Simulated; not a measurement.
# One crystal, many levels of theory: BiPO4 (P2_1/m)

Wanted: a ladder of band gaps for BiPO4 (P2_1/m), from density functionals to G0W0.

Program: an electronic-structure code. Level of theory: density functionals, hybrids and G0W0, plane waves, PAW. Results are calculated unless marked as measured.

### Step 1. Starting point

The structure is monoclinic, space group P2_1/m (No. 11). The conventional cell has a = 4.709 Å, b = 7.073 Å, c = 4.871 Å, α = 90.00°, β = 96.24°, γ = 90.00°. Nearest to Bi lie 6 O at 2.18 to 2.51 Å. P has 4 O at 1.53 to 1.55 Å nearest. Nearest to O lie 1 P at 1.55 Å and 1 Bi at 2.18 Å. Nearest to O lie 1 P at 1.53 Å and 1 Bi at 2.37 Å. O has 1 P at 1.54 Å and 2 Bi at 2.36 to 2.51 Å nearest. Farther neighbours and most contacts between anions are not listed.

Geometry: measured cell, ions relaxed with r2SCAN. The runs that relaxed it are not among those shown. Spin-orbit coupling is left out unless a step names it.

The logs state that the PAW files were generated under PBE.

### Step 2. LDA on the 6×4×6 mesh

This step: DFT, LDA, plane waves, PAW; PAW set soft_1.

input.yaml

```yaml
crystal:
  lattice:
    - [4.709, 0.0, 0.0]
    - [0.0, 7.073, 0.0]
    - [-0.5294454425, 0.0, 4.8421409029]
  atoms:
    - { symbol: Bi, position: [0.1649166619, 0.75, 0.1375081822] }
    - { symbol: Bi, position: [0.8350833381, 0.25, 0.8624918178] }
    - { symbol: P, position: [0.3079813141, 0.25, 0.3742077107] }
    - { symbol: P, position: [0.6920186859, 0.75, 0.6257922893] }
    - { symbol: O, position: [0.2369304934, 0.25, 0.6770108465] }
    - { symbol: O, position: [0.7630695066, 0.75, 0.3229891535] }
    - { symbol: O, position: [0.365178234, 0.75, 0.6061505741] }
    - { symbol: O, position: [0.634821766, 0.25, 0.3938494259] }
    - { symbol: O, position: [0.1753072584, 0.4203437256, 0.2096047843] }
    - { symbol: O, position: [0.8246927416, 0.9203437256, 0.7903952157] }
    - { symbol: O, position: [0.8246927416, 0.5796562744, 0.7903952157] }
    - { symbol: O, position: [0.1753072584, 0.0796562744, 0.2096047843] }
kpoints:
  mp_grid: { grid: [6, 4, 6] }
  band_path:
    path:
      - [0.0, 0.0, 0.0]
      - [0.0, 0.5, 0.0]
      - [0.0, 0.5, 0.5]
      - [0.0, 0.0, 0.5]
      - [-0.5, 0.0, 0.5]
      - [-0.5, 0.5, 0.5]
      - [-0.5, 0.5, 0.0]
      - [-0.5, 0.0, 0.0]
      - [0.0, 0.45, 0.5]
    npoints: 1
hamiltonian:
  xc: lda
  pseudopotentials: { kind: paw, paw: { folder: soft_1 }, xc_functional: pbe }
scf:
  occupations: { method: fixed }
  n_extra_bands: 8
output:
  eigenvalues: true
  forces: true
  stress: true
```

Started as:

```
$ dft run input.yaml --threads 3 --pin off --max-ram 92160MiB --backend cuda --events-out ev --progress --plain --runs-dir out --devices 1 --max-vram 13GiB
```

Numbers of over 12 decimals in the logs are rounded to 6 here.

What it wrote:

```text
scf.n_extra_bands = 8 over 44 filled bands (N_el = 88.0): the run solves 52 bands
GPUs: using 1 of 1 available (devices: 1).
Engine: dft, x86_64-unknown-linux-gnu
Pseudopotentials: kind: paw
Pseudopotential: Bi, paw, valence charge 15, recommended cutoff 420 eV (normal), soft_1/Bi.paw
Pseudopotential: P, paw, valence charge 5, recommended cutoff 420 eV (normal), soft_1/P.paw
Pseudopotential: O, paw, valence charge 6, recommended cutoff 420 eV (normal), soft_1/O.paw
Functional definition: SPW92
  exchange = slater_x
  correlation = pw_c
device memory: the entry about to start is reckoned to put 3.6 GiB on a device that reports 40.2 GiB free (of which the cap on the GPU budget leaves the run 13.0 GiB)
GPU FFT provider: cuFFT
GPU libraries: cuBLAS 13.8.2, cuFFT 12.4.0, cuSOLVER 12.3.4
Crystal: 12 atoms, lattice volume = 161.276 Å³
Basis set: ecut = 420 eV, 3135 PW (Γ)
Bands: 52, of which v1, the nominal top of the filled ones, is band 44 counted from 1 (43 counted from 0)
Symmetry: 4 space group operations
Space group: P21/m (ITA 11), of the structure as read, at distance tolerance 5.4e-5 Å
k-points: 60 of 144
Non-local potential: Bi, projectors of the file, l = 0: 2, l = 1: 2, l = 2: 2, l = 3: 1
Non-local potential: P, projectors of the file, l = 0: 2, l = 1: 2, l = 2: 1
Non-local potential: O, projectors of the file, l = 0: 2, l = 1: 2, l = 2: 1
PAW form: soft (Blöchl's): semilocal exchange-correlation on the pseudo side does not see the compensation charge
PAW frozen core: Bi, regenerated for the run's functional, and the local potential with it (the file was generated under x = pbe(κ = 0.804, μ = 0.219515), c = pbe(β = 0.066725))
PAW frozen core: P, regenerated for the run's functional, and the local potential with it (the file was generated under x = pbe(κ = 0.804, μ = 0.219515), c = pbe(β = 0.066725))
PAW frozen core: O, regenerated for the run's functional, and the local potential with it (the file was generated under x = pbe(κ = 0.804, μ = 0.219515), c = pbe(β = 0.066725))
PAW one-centre angular grid: Bi, 590 points (default); XC on 64 Gauss nodes
PAW one-centre angular grid: P, 110 points (default); XC on 64 Gauss nodes
PAW one-centre angular grid: O, 110 points (default); XC on 64 Gauss nodes
Initial density: superposition of atomic densities (chi_scale 0.1, normalization cell, long waves kept (reshape's long-wave potential 0.06 eV rms))
Initial wavefunctions: pseudopotential atomic-orbital guess
GPU buffer pool allocated for 55296 grid points (all kernels)
GPU transforms: local potential and band sums: pruned to the plane-wave sphere, on 32×48×36
Functional: x = slater, c = lda
SCF iter   1: F=—  HF=-30076.011525 eV  |F-HF|=—  |Δ(HF+E_count)|=         —  Δρ=8.24e-2  dr2=9.42e0  ethr=3.10e-3  ⟨swp⟩=5.1  Hψ=12562  notcnv=0  defer=223
preconditioner: auto → Resta (q_TF=auto, 2.466 Å⁻¹)  ε∞=3.5  [insulator: Δε(μ)=4.398 eV  Ē_g=17.289 eV  n_scr=36 (ndim 8)  ℏωp=27.4 eV  f_vac=0.023  ε∞_Penn≈3.5]
SCF iter   2: F=—  HF=-30073.659771 eV  |F-HF|=—  |Δ(HF+E_count)|=    2.35e0  Δρ=3.54e-2  dr2=9.74e-1  ethr=3.10e-3  ⟨swp⟩=3.6  Hψ=7387  notcnv=0  defer=345
SCF iter   3: F=—  HF=-30073.459620 eV  |F-HF|=—  |Δ(HF+E_count)|=   2.00e-1  Δρ=1.48e-2  dr2=2.36e-1  ethr=1.11e-3  ⟨swp⟩=3.6  Hψ=5851  notcnv=0  defer=352
SCF iter   4: F=—  HF=-30073.418892 eV  |F-HF|=—  |Δ(HF+E_count)|=   4.07e-2  Δρ=2.56e-3  dr2=7.12e-3  ethr=2.68e-4  ⟨swp⟩=4.0  Hψ=5853  notcnv=0  defer=360
SCF iter   5: F=—  HF=-30073.419021 eV  |F-HF|=—  |Δ(HF+E_count)|=   1.29e-4  Δρ=7.59e-4  dr2=8.89e-4  ethr=8.09e-6  ⟨swp⟩=3.7  Hψ=6153  notcnv=0  defer=360
SCF iter   6: F=—  HF=-30073.419052 eV  |F-HF|=—  |Δ(HF+E_count)|=   3.08e-5  Δρ=6.46e-4  dr2=5.19e-4  ethr=1.01e-6  ⟨swp⟩=2.6  Hψ=5178  notcnv=0  defer=359
SCF iter   7: F=—  HF=-30073.419001 eV  |F-HF|=—  |Δ(HF+E_count)|=   5.08e-5  Δρ=1.19e-4  dr2=1.89e-5  ethr=5.90e-7  ⟨swp⟩=2.3  Hψ=4880  notcnv=0  defer=355
SCF iter   8: F=—  HF=-30073.419357 eV  |F-HF|=—  |Δ(HF+E_count)|=   3.55e-4  Δρ=2.50e-5  dr2=1.16e-6  ethr=2.14e-8  ⟨swp⟩=3.3  Hψ=5778  notcnv=0  defer=303
SCF iter   9: F=-30073.419357 eV  HF=-30073.419357 eV  |F-HF|=3.69e-8  |Δ(HF+E_count)|=   5.45e-7  Δρ=7.88e-6  dr2=8.34e-8  ethr=1.14e-10  ⟨swp⟩=18.9  Hψ=21418  notcnv=0
SCF 1 converged in 9 iterations: F = -30073.419357 eV  dr2 = 8.34e-8
[...]
device memory: the entry about to start is reckoned to put 2.4 GiB on a device that reports 56.2 GiB free (of which the cap on the GPU budget leaves the run 13.0 GiB)
NSCF: frozen V_eff on 9 k-points
SCF converged after 9 iterations
Free energy (F): -30073.419357 eV
Harris-Foulkes:  -30073.419357 eV  (|F-HF|=3.69e-8)
Internal energy: -30073.419357 eV  (E = F + TS)
E sigma→0 (E₀):  -30073.419357 eV
Fermi energy:    6.172231 eV
--- Per-component energies (eV) ---
  E_band       = -367.190990
  E_kinetic    = 2012.419630
  E_local      = -5927.769773  (includes V_loc(G=0)·N_el)
  E_nonlocal   = 1325.934642
  E_hartree    = 2149.960592
  E_xc         = -1017.219781
  E_vxc        = -1119.828092  (∫ρ·V_xc dr)
  E_paw        = -22971.691645  (= ΣΔE_a)
  E_vpaw       = -957.870010  (= ΣTr[D̂ρ^β])
  E_aug_tail   = 0.006803  (compensation charges beyond the density's cutoff)
  E_ewald      = -5646.060259
  E_core_change = 1.000433  (= ΣΔE_core)
  E_smearing   = -0.000000  (= −TS)
  E_closure    = 0.000000  (closes the sum)
  Σ components = -30073.419357   (vs F -30073.419357, Δ=0.00e0)
--- Forces (eV/Å), atoms counted from 1 ---
  atom   1  Bi    -0.14240444     0.00000000     0.02592049
  atom   2  Bi     0.14240444     0.00000000    -0.02592049
  atom   3  P     -0.04339556     0.00000000     0.02045450
  atom   4  P      0.04339556     0.00000000    -0.02045450
  atom   5  O     -0.00175042     0.00000000     0.10806919
  atom   6  O      0.00175042     0.00000000    -0.10806919
  atom   7  O     -0.10700181     0.00000000    -0.05835174
  atom   8  O      0.10700181     0.00000000     0.05835174
  atom   9  O     -0.10027100     0.08406105    -0.16376091
  atom  10  O      0.10027100     0.08406105     0.16376091
  atom  11  O      0.10027100    -0.08406105     0.16376091
  atom  12  O     -0.10027100    -0.08406105    -0.16376091
  max |Σ_I F_I| component: 1.39e-17 eV/Å
--- Stress (GPa, compression-positive) ---
       -2.720788       0.000000      -0.768307
        0.000000      -2.375482       0.000000
       -0.768308       0.000000      -3.441227
  P = ⅓ Tr σ = -2.8458 GPa (-28.458 kbar)
--- Band table (eV; the first three rows and the last of 60) ---
  k-point 0: bands = [... 40 lower, 5.1150, 5.1232, 5.2354, 5.5684, 11.0379, 11.5414, 12.1962, 12.3082, ... 4 higher]
  k-point 1: bands = [... 40 lower, 5.1137, 5.2157, 5.3557, 5.5555, 11.0084, 11.6072, 11.8615, 12.0278, ... 4 higher]
  k-point 2: bands = [... 40 lower, 5.3625, 5.5152, 5.5553, 5.6826, 10.5215, 11.0952, 11.6950, 11.7492, ... 4 higher]
  k-point 59: bands = [... 40 lower, 5.7357, 5.7357, 5.8199, 5.8199, 11.0523, 11.0523, 11.4240, 11.4240, ... 4 higher]
```

Run time: 16 s. Hardware: 1 × NVIDIA H100 80GB HBM3 (shared by 6 runs) with 3 threads of AMD EPYC 7R13 (Zen 3), shared host; peak memory 0.97 GiB.

The column dr2 measures how far the density is from self-consistency, as an energy; F and HF (Harris–Foulkes) agree once it is small.

Numbers from this step:

```yaml
pressure: -2.846 GPa
gap: 3.858 eV
valence_top_at: k = (0.000, 0.450, 0.500)
conduction_bottom_at: B
least_direct_gap: 4.123 eV
```

Over mesh and listed points the gap is 3.858 eV, from k = (0.000, 0.450, 0.500) to k = (0.000, 0.000, 0.500). The least direct gap found is 4.123 eV, at k = (0.000, 0.000, 0.500).

### Step 3. r2SCAN on the 6×4×6 mesh

Levels along a band path and on the mesh show where this functional puts the band edges.

This step: DFT, r2SCAN, plane waves, PAW; PAW set soft_1.

Changes to input.yaml since step 2:

```diff
@@ -26,13 +26,15 @@
       - [0.0, 0.0, 0.5]
+      - [0.0, 0.0, 0.0]
       - [-0.5, 0.0, 0.5]
       - [-0.5, 0.5, 0.5]
+      - [0.0, 0.5, 0.0]
       - [-0.5, 0.5, 0.0]
       - [-0.5, 0.0, 0.0]
-      - [0.0, 0.45, 0.5]
-    npoints: 1
+      - [0.0, 0.0, 0.0]
+    npoints: 10
 hamiltonian:
-  xc: lda
-  pseudopotentials: { kind: paw, paw: { folder: soft_1 }, xc_functional: pbe }
+  xc: r2scan
+  pseudopotentials: { kind: paw, paw: { folder: soft_1 } }
 scf:
-  occupations: { method: fixed }
+  occupations: { method: fermi_dirac, width: 0.02 }
   n_extra_bands: 8
@@ -42 +44,5 @@
   stress: true
+  write_density: true
+  write_potential: true
+  elf: true
+  volumetric_format: npy
```

What it wrote:

```text
[...]
GPUs: using 1 of 1 available (devices: 1).
[...]
GPU FFT provider: cuFFT
GPU libraries: cuBLAS 13.8.2, cuFFT 12.4.0, cuSOLVER 12.3.4
Crystal: 12 atoms, lattice volume = 161.276 Å³
Basis set: ecut = 500 eV, 4095 PW (Γ), exchange–correlation on 144×216×144 points (64 copies of the dense FFT grid, shifted against one another)
Bands: 52, of which v1, the nominal top of the filled ones, is band 44 counted from 1 (43 counted from 0)
Symmetry: 4 space group operations
[...]
k-points: 60 of 144
[...]
GPU buffer pool allocated for 69984 grid points (all kernels)
[...]
SCF iter   1: F=—  HF=-30899.397767 eV  |F-HF|=—  |Δ(HF+E_count)|=         —  Δρ=9.27e-2  dr2=1.23e1  dr2_τ=1.80e0  ethr=3.10e-3  ⟨swp⟩=9.8  Hψ=14878  notcnv=0
[...]
atom   7  O      0.00034284     0.00000000     0.00144518
  atom   8  O     -0.00034284     0.00000000    -0.00144518
  atom   9  O      0.00066847    -0.00109542    -0.00098776
  atom  10  O     -0.00066847    -0.00109542     0.00098776
  atom  11  O     -0.00066847     0.00109542     0.00098776
  atom  12  O      0.00066847     0.00109542    -0.00098776
  max |Σ_I F_I| component: 2.17e-19 eV/Å
--- Stress (GPa, compression-positive) ---
        0.458909       0.000000      -0.341274
        0.000000       0.999496       0.000000
       -0.341274       0.000000       0.256818
  P = ⅓ Tr σ = 0.5717 GPa (5.717 kbar)
--- Band table (eV; the first three rows and the last of 60) ---
  k-point 0: bands = [... 40 lower, 5.0534, 5.0625, 5.1677, 5.5028, 11.7995, 12.2598, 12.8821, 13.0884, ... 4 higher]
  k-point 1: bands = [... 40 lower, 5.0973, 5.1493, 5.2921, 5.4845, 11.7640, 12.3110, 12.5810, 12.7149, ... 4 higher]
  k-point 2: bands = [... 40 lower, 5.3158, 5.4394, 5.5961, 5.6115, 11.2339, 11.7930, 12.3861, 12.4732, ... 4 higher]
  k-point 59: bands = [... 40 lower, 5.7406, 5.7406, 5.7843, 5.7843, 11.7373, 11.7373, 12.1166, 12.1166, ... 4 higher]
[key lines of the parts left out:]
SCF converged after 9 iterations
Free energy (F): -30897.955784 eV
Fermi energy:    8.495051 eV
```

Elapsed: 19 s, on 1 × NVIDIA H100 80GB HBM3 (shared by 6 runs) with 3 threads; peak memory 1.3 GiB.

Numbers from this step:

* pressure: 0.5717 GPa
* filled bands: 44
* gap: 4.503 eV
* valence top at: k = (0.000, 0.450, 0.500)
* conduction bottom at: B
* least direct gap: 4.773 eV

Over mesh and path the gap is 4.503 eV, from k = (0.000, 0.450, 0.500) to k = (0.000, 0.000, 0.500). The least direct gap found is 4.773 eV, at k = (0.000, 0.000, 0.500). On the 6×4×6 mesh alone the same run gives 4.506 eV, so that mesh misses an edge of r2SCAN: 4.506 − 4.503 = +0.003 eV. r2SCAN against LDA: 4.503 − 3.858 = +0.645 eV. The runs also differ in plane-wave cutoff (420 eV and 500 eV), so how much of this comes from the functional alone is not known.

### Step 4. r2SCAN+SOC on the 6×4×6 mesh

This run has two-component orbitals with spin-orbit coupling.

This step: DFT, r2SCAN with spin-orbit coupling, plane waves, PAW; PAW set soft_1.

Changes to input.yaml since step 3:

```diff
@@ -26,16 +26,17 @@
       - [0.0, 0.0, 0.5]
-      - [0.0, 0.0, 0.0]
       - [-0.5, 0.0, 0.5]
       - [-0.5, 0.5, 0.5]
-      - [0.0, 0.5, 0.0]
       - [-0.5, 0.5, 0.0]
       - [-0.5, 0.0, 0.0]
-      - [0.0, 0.0, 0.0]
-    npoints: 10
+      - [0.0, 0.45, 0.5]
+    npoints: 1
 hamiltonian:
   xc: r2scan
-  pseudopotentials: { kind: paw, paw: { folder: soft_1 } }
+  pseudopotentials: { kind: paw_fr, paw: { folder: soft_1 } }
 scf:
-  occupations: { method: fermi_dirac, width: 0.02 }
-  n_extra_bands: 8
+  occupations: { method: fixed }
+  n_extra_bands: 16
+magnetization:
+  noncollinear: true
+  spin_orbit: true
 output:
@@ -44,5 +45 @@
   stress: true
-  write_density: true
-  write_potential: true
-  elf: true
-  volumetric_format: npy
```

What it wrote:

```text
[...]
GPUs: using 1 of 1 available (devices: 1).
[...]
non-collinear run that drives no moment, with spin-orbit: no starting moment large enough to seed its density (crystal.atoms[].spin), no starting occupations that ask for one, no magnetisation constraint and no magnetic field, so the semilocal B_xc is pinned to zero
[...]
k-point 1: bands = [... 84 lower, 5.2497, 5.2497, 5.4377, 5.4377, 10.7955, 10.7955, 11.0468, 11.0468, ... 12 higher]
  k-point 2: bands = [... 84 lower, 5.5444, 5.5444, 5.5876, 5.5876, 10.4182, 10.4182, 10.7625, 10.7625, ... 12 higher]
  k-point 59: bands = [... 84 lower, 5.7644, 5.7644, 5.7644, 5.7644, 10.4875, 10.4875, 10.4875, 10.4875, ... 12 higher]
[key lines of the parts left out:]
SCF converged after 10 iterations
Magnetization: |M| = 0.0000 μB,  M = (+0.0000, +0.0000, +0.0000) μB
Free energy (F): -30828.256772 eV
Fermi energy:    6.204379 eV
P = ⅓ Tr σ = 0.7377 GPa (7.377 kbar)
```

Wall time 32 s (1 × NVIDIA H100 80GB HBM3 (shared by 6 runs) with 3 threads); peak memory 1.3 GiB.

This step gave:

| Property | Result |
| --- | --- |
| pressure | 0.7377 GPa |
| gap | 3.859 eV |
| valence top at | k = (0.000, 0.450, 0.500) |
| conduction bottom at | B |
| least direct gap | 3.980 eV |

Over mesh and listed points the gap is 3.859 eV, from k = (0.000, 0.450, 0.500) to k = (0.000, 0.000, 0.500). The least direct gap found is 3.980 eV, at k = (0.000, 0.450, 0.500). On the 6×4×6 mesh alone the same run gives 3.866 eV, so that mesh misses an edge of r2SCAN+SOC: 3.866 − 3.859 = +0.007 eV. r2SCAN+SOC against r2SCAN: 3.859 − 4.503 = −0.644 eV, with the same mesh, set of files (read in its fully relativistic form for the spin-orbit run) and cutoff, and both edges at the same k points. The spin-orbit run sees mesh and listed points alone, so its gap is an upper bound: the coupling can move an edge off these points, and the change over the zone, its sign included where it is small, is not known.

### Step 5. HSE06 on the 4×2×4 mesh

HSE06 mixes in a quarter of exact exchange at short range.

This step: DFT, HSE06, plane waves, PAW; PAW set soft_1.

Changes to input.yaml since step 4:

```diff
@@ -19,3 +19,3 @@
 kpoints:
-  mp_grid: { grid: [6, 4, 6] }
+  mp_grid: { grid: [4, 2, 4] }
   band_path:
@@ -33,13 +33,8 @@
 hamiltonian:
-  xc: r2scan
-  pseudopotentials: { kind: paw_fr, paw: { folder: soft_1 } }
+  xc: hse06
+  pseudopotentials: { kind: paw, paw: { folder: soft_1 } }
 scf:
   occupations: { method: fixed }
-  n_extra_bands: 16
-magnetization:
-  noncollinear: true
-  spin_orbit: true
+  n_extra_bands: 8
 output:
   eigenvalues: true
-  forces: true
-  stress: true
```

What it wrote:

```text
[...]
GPUs: using 1 of 1 available (devices: 1).
[...]
davidson cushion auto → on  (no smearing: the cushion is to keep the highest requested band from converging to the state above it; pin scf.eigensolver.cushion to override)
[...]
GPU FFT provider: cuFFT
GPU libraries: cuBLAS 13.8.2, cuFFT 12.4.0, cuSOLVER 12.3.4
Crystal: 12 atoms, lattice volume = 161.276 Å³
Basis set: ecut = 420 eV, 3135 PW (Γ)
[...]
Fermi energy:    5.682723 eV
[...]
--- Band table (eV; the first three rows and the last of 20) ---
  k-point 0: bands = [... 40 lower, 4.1982, 4.2471, 4.3379, 4.6835, 12.0133, 12.5450, 13.1764, 13.3677, ... 4 higher]
  k-point 1: bands = [... 40 lower, 4.4194, 4.5619, 4.6533, 4.6621, 11.8060, 12.3224, 12.7986, 12.8245, ... 4 higher]
  k-point 2: bands = [... 40 lower, 4.7328, 4.8851, 5.2789, 5.3837, 10.9336, 11.7666, 12.4812, 12.7694, ... 4 higher]
  k-point 19: bands = [... 40 lower, 4.9156, 4.9156, 5.1940, 5.1940, 11.9791, 11.9791, 12.3782, 12.3782, ... 4 higher]
[key lines of the parts left out:]
Free energy (F): -30859.111312 eV
```

Run time: 56 s. Hardware: 1 × NVIDIA H100 80GB HBM3 (shared by 6 runs) with 3 threads; peak memory 1.5 GiB; 61 s of CPU time.

This step gave:

| Quantity | Value |
| --- | --- |
| gap | 5.249 eV |
| valence top at | k = (0.000, 0.450, 0.500) |
| conduction bottom at | B |
| least direct gap | 5.550 eV |
| exact-exchange fraction | 0.25 |

Over mesh and listed points the gap is 5.249 eV, from k = (0.000, 0.450, 0.500) to k = (0.000, 0.000, 0.500). The least direct gap found is 5.550 eV, at k = (0.000, 0.000, 0.500). On the 4×2×4 mesh alone the same run gives 5.251 eV, so that mesh misses an edge of HSE06: 5.251 − 5.249 = +0.002 eV. HSE06 against LDA: 5.249 − 3.858 = +1.391 eV. The runs also differ in mesh (6×4×6 and 4×2×4), so how much of this comes from the functional alone is not known.

[end of part 1 of 2]

[Paths, hosts, dates, memory and timing lines, banners, echoed tables and standing remarks are left out of the program output.]

[Logs are printed without paths, hosts, clocks, repeated set-up lines and the standing remarks that a program may print on its own settings, such as how far it seeks lower states.]

[Runs of the session that timed out or met a known fault of the program may be left out.]

[Cells called generated may have been cut or substituted from an entry of the Crystallography Open Database or the Materials Project.]

[Hosts, paths, dates, database ids (printed as entryN), source tags and the programs' standing remarks are cut or masked in the printed files.]

[Where an RPA ε∞ is given, it is that of the G0W0 mesh and is not shown converged in it. Names of k-points follow the symmetry that the program found, which can be lower than the space group named. Band edges on a path are those of the sampled points; other points can move an edge, and change direct to indirect where valleys lie close.]

[Hybrid gaps are those of their k-mesh and are not shown converged in it.]
